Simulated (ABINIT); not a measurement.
# Barium (Im-3m): phonons and their coupling to the electrons, part 2 of 2

Wanted: the coupling constant λ of Barium (Im-3m) at ambient pressure.

ABINIT 10.8.3; DFT PBE, scalar-relativistic, plane waves, PseudoDojo norm-conserving pseudopotentials.

So far. Step 7 (Interpolated phonon bands): All branches are real along the path. Step 8 (Sums over the zone): At 300 K the heat capacity has reached 99 % of the Dulong-Petit value. The relaxed cell has a = 5.028 Å (conventional setting).

The database entry behind the starting cell differs from later determinations by our own check (0.1 to 0.3 % short, probably kX units), so it need not match the best structure at ambient conditions.

## (10) Coupling on the Fermi surface (continued)

Couplings of single modes at the solved wavevectors; frequencies and widths converted from Hartree. Mode couplings:

```
  q (fractions)  mode  frequency (cm⁻¹)  lambda  linewidth (GHz)
       0.25 0 0     1              16.8  0.0094             0.04
       0.25 0 0     2                36  0.0097             0.18
       0.25 0 0     3              51.1  0.0573             2.09
        0.5 0 0     1              23.5   1.089             8.37
        0.5 0 0     2              51.6  0.0749             2.78
        0.5 0 0     3              73.4  0.0484             3.64
    0.25 0.25 0     1              34.1   0.134             2.18
    0.25 0.25 0     2              53.2  0.0603             2.38
    0.25 0.25 0     3              68.2  0.0561             3.65
 0.25 0.25 0.25     1              55.9  0.2542            11.08
 0.25 0.25 0.25     2              55.9  0.2573            11.21
 0.25 0.25 0.25     3              55.9  0.2651            11.55
-0.25 0.25 0.25     1              46.8  0.2604             7.96
-0.25 0.25 0.25     2              50.4  0.0556             1.98
-0.25 0.25 0.25     3              50.4  0.0592              2.1
   0.5 0.5 0.25     1              45.9  0.0308             0.91
   0.5 0.5 0.25     2              62.2  0.0128             0.69
   0.5 0.5 0.25     3              73.5  0.0039              0.3
    0.5 0.5 0.5     1              73.7  0.0387             2.93
    0.5 0.5 0.5     2              73.7  0.0387             2.93
    0.5 0.5 0.5     3              73.7  0.0392             2.97
```

ω_log is not in the output file: it is worked out here from the mode couplings with the weights of the stars. The run also writes an interpolated α²F; it is smeared by 3 meV, which distorts soft spectra, and is not used here.

λ sums to 0.29 on the q mesh, where the acoustic modes at Γ count as zero; the strongest single coupling, 1.1, is that of mode 1 at q = (0.5 0 0) (the Gaussian sums give totals of 0.25 and 0.41).

## (11) Electron-phonon sums

The same sum with Gaussians of 0.14 eV shows how far λ hangs on the way of summing.

Contents of eph.abi:

```
# electron-phonon driver
optdriver 7
eph_task 1
getwfk_filepath "nscfo_WFK"
getddb_filepath "all_DDB"
getdvdb_filepath "all_DVDB"
ddb_ngqpt 4 4 4
eph_intmeth 1
eph_fsmear 0.005
eph_fsewin 0.15
symdynmat 0
dipdip 0
dipquad 0
quadquad 0
ph_ngqpt 12 12 12
ph_nqshift 1
ph_qshift 0.0 0.0 0.0
ph_intmeth 1
ph_smear 3.0 meV
ph_ndivsm 8
ph_nqpath 6
ph_qpath 
    0.0 0.0 0.0
    0.5 -0.5 0.5
    0.0 0.0 0.5
    0.0 0.0 0.0
    0.25 0.25 0.25
    0.5 -0.5 0.5
prtphdos 0

# basis, mesh and filling
ecut 21.5
ngkpt 24 24 24
nshiftk 1
shiftk 0.0 0.0 0.0
istwfk *1
occopt 7
tsmear 0.01
nband 11
nstep 100
diemac 1000000.0
prtebands 0
prtgsr 0

# cell and atoms
acell 3*1.0 Angstrom
rprim 
    -2.514019909 2.514019909 2.514019909
    2.514019909 -2.514019909 2.514019909
    2.514019909 2.514019909 -2.514019909
ntypat 1
znucl 56
natom 1
typat 1
xred 
    0.0 0.0 0.0
pp_dirpath "./pseudo"
pseudos "Ba.upf"
```

The run is started by

```
> OMP_NUM_THREADS=1 mpirun -n 4 abinit eph.abi > eph.log
```

Wall time 6.4 min (4 MPI ranks of Arm Neoverse V2, shared host).

Read from the output:

* electron-phonon coupling constant: 0.2529
* logarithmic mean frequency weighted by the coupling: 51.7 K

Couplings of single modes at the solved wavevectors; frequencies and widths converted from Hartree. Mode couplings:

| q (fractions) | mode | frequency (cm⁻¹) | lambda | linewidth (GHz) |
| --- | --- | --- | --- | --- |
| 0.25 0 0 | 1 | 16.8 | 0.1225 | 0.48 |
| 0.25 0 0 | 2 | 36 | 0.0272 | 0.49 |
| 0.25 0 0 | 3 | 51.1 | 0.0639 | 2.33 |
| 0.5 0 0 | 1 | 23.5 | 0.6295 | 4.84 |
| 0.5 0 0 | 2 | 51.6 | 0.0594 | 2.21 |
| 0.5 0 0 | 3 | 73.4 | 0.0136 | 1.02 |
| 0.25 0.25 0 | 1 | 34.1 | 0.1586 | 2.58 |
| 0.25 0.25 0 | 2 | 53.2 | 0.061 | 2.41 |
| 0.25 0.25 0 | 3 | 68.2 | 0.0521 | 3.38 |
| 0.25 0.25 0.25 | 1 | 55.9 | 0.1727 | 7.53 |
| 0.25 0.25 0.25 | 2 | 55.9 | 0.1727 | 7.53 |
| 0.25 0.25 0.25 | 3 | 55.9 | 0.1727 | 7.53 |
| -0.25 0.25 0.25 | 1 | 46.8 | 0.1254 | 3.83 |
| -0.25 0.25 0.25 | 2 | 50.4 | 0.0285 | 1.01 |
| -0.25 0.25 0.25 | 3 | 50.4 | 0.0285 | 1.01 |
| 0.5 0.5 0.25 | 1 | 45.9 | 0.0388 | 1.14 |
| 0.5 0.5 0.25 | 2 | 62.2 | 0.0119 | 0.64 |
| 0.5 0.5 0.25 | 3 | 73.5 | 0.0071 | 0.54 |
| 0.5 0.5 0.5 | 1 | 73.7 | 0.0219 | 1.66 |
| 0.5 0.5 0.5 | 2 | 73.7 | 0.0219 | 1.66 |
| 0.5 0.5 0.5 | 3 | 73.7 | 0.0219 | 1.66 |

ω_log is not in the output file: it is worked out here from the mode couplings with the weights of the stars. The run also writes an interpolated α²F; it is smeared by 3 meV, which distorts soft spectra, and is not used here.

λ sums to 0.25 on the q mesh, where the acoustic modes at Γ count as zero, against 0.29 by tetrahedra; the strongest single coupling, 0.63, is that of mode 1 at q = (0.5 0 0).

## (12) Coupling on the Fermi surface

The same sum with Gaussians of 0.27 eV shows how far λ hangs on the way of summing.

Edit eph.abi of step 11 so:

```diff
@@ -8,3 +8,3 @@
 eph_intmeth 1
-eph_fsmear 0.005
+eph_fsmear 0.01
 eph_fsewin 0.15
```

Elapsed: 6.4 min, on 4 MPI ranks; 26 min of CPU time.

Numbers from this step:

* electron-phonon coupling constant: 0.408
* logarithmic mean frequency weighted by the coupling: 48.5 K

Couplings of single modes at the solved wavevectors; frequencies and widths converted from Hartree. Mode couplings:

```csv
q (fractions),mode,frequency (cm⁻¹),lambda,linewidth (GHz)
0.25 0 0,1,16.8,0.3847,1.52
0.25 0 0,2,36,0.0671,1.22
0.25 0 0,3,51.1,0.0786,2.87
0.5 0 0,1,23.5,0.7936,6.1
0.5 0 0,2,51.6,0.072,2.68
0.5 0 0,3,73.4,0.0422,3.17
0.25 0.25 0,1,34.1,0.2479,4.03
0.25 0.25 0,2,53.2,0.0868,3.43
0.25 0.25 0,3,68.2,0.0646,4.2
0.25 0.25 0.25,1,55.9,0.1507,6.57
0.25 0.25 0.25,2,55.9,0.1507,6.57
0.25 0.25 0.25,3,55.9,0.1507,6.57
-0.25 0.25 0.25,1,46.8,0.1349,4.12
-0.25 0.25 0.25,2,50.4,0.0414,1.47
-0.25 0.25 0.25,3,50.4,0.0414,1.47
0.5 0.5 0.25,1,45.9,0.1448,4.26
0.5 0.5 0.25,2,62.2,0.0279,1.51
0.5 0.5 0.25,3,73.5,0.0317,2.39
0.5 0.5 0.5,1,73.7,0.019,1.44
0.5 0.5 0.5,2,73.7,0.019,1.44
0.5 0.5 0.5,3,73.7,0.019,1.44
```

ω_log is not in the output file: it is worked out here from the mode couplings with the weights of the stars. The run also writes an interpolated α²F; it is smeared by 3 meV, which distorts soft spectra, and is not used here.

λ sums to 0.41 on the q mesh, where the acoustic modes at Γ count as zero, against 0.29 by tetrahedra; the strongest single coupling, 0.79, is that of mode 1 at q = (0.5 0 0).

## (13) The ways of summing compared

On a dense enough mesh, tetrahedra and narrow Gaussians give the same coupling.

λ by way of summing:

```csv
Fermi-surface sums,lambda (q mesh),ω_log (K),CPU time (s)
tetrahedra,0.292,53.5,324.1
Gaussian 0.005 Ha,0.2529,51.7,1547
Gaussian 0.01 Ha,0.408,48.5,1546
```

An estimate of Tc was made after this but is left out: it hangs exponentially on λ, which these sums or this cell don't settle.

On the q mesh λ spans 0.25 to 0.41, so the value hangs on the way of summing and is not settled.

## (14) What came out

```json
{"space group after relaxation": "Im-3m", "volume per atom": "63.6 Å³", "q mesh": "4×4×4", "lowest mode on the q mesh (acoustic ones at the zone centre apart)": "16.8 cm⁻¹", "zero-point energy per atom": "9.16 meV", "heat capacity at 300 K": "24.8 J/(mol atoms K)", "vibrational entropy at 300 K": "62.6 J/(mol atoms K)", "electron-phonon coupling constant": "0.292", "logarithmic mean frequency weighted by the coupling": "53.5 K", "density of states at the Fermi level": "1.20 states/eV/cell", "imaginary modes on the q mesh": "none"}
```

These meshes don't fix the electron-phonon coupling of Barium (Im-3m): λ on the q mesh runs from 0.25 to 0.41 with the way of summing, weak coupling throughout. Barium (Im-3m) is dynamically stable on the 4×4×4 mesh; its spectrum reaches 74 cm⁻¹. These are harmonic frequencies at zero temperature: anharmonic shifts and linewidths and thermal expansion are left out. Spin-orbit coupling is left out, which can matter for the heavy elements here. In a metal the frequencies hang on the k mesh and the smearing, most of all near Kohn anomalies.

[Host names and launcher messages were left out of these logs when they were recorded.]

[Logs are printed without paths, hosts, clocks, repeated set-up lines and the standing remarks that a program may print on its own settings, such as how far it seeks lower states.]

[Hosts, paths, dates, database ids (printed as entryN), source tags and the programs' standing remarks are cut or masked in the printed files.]
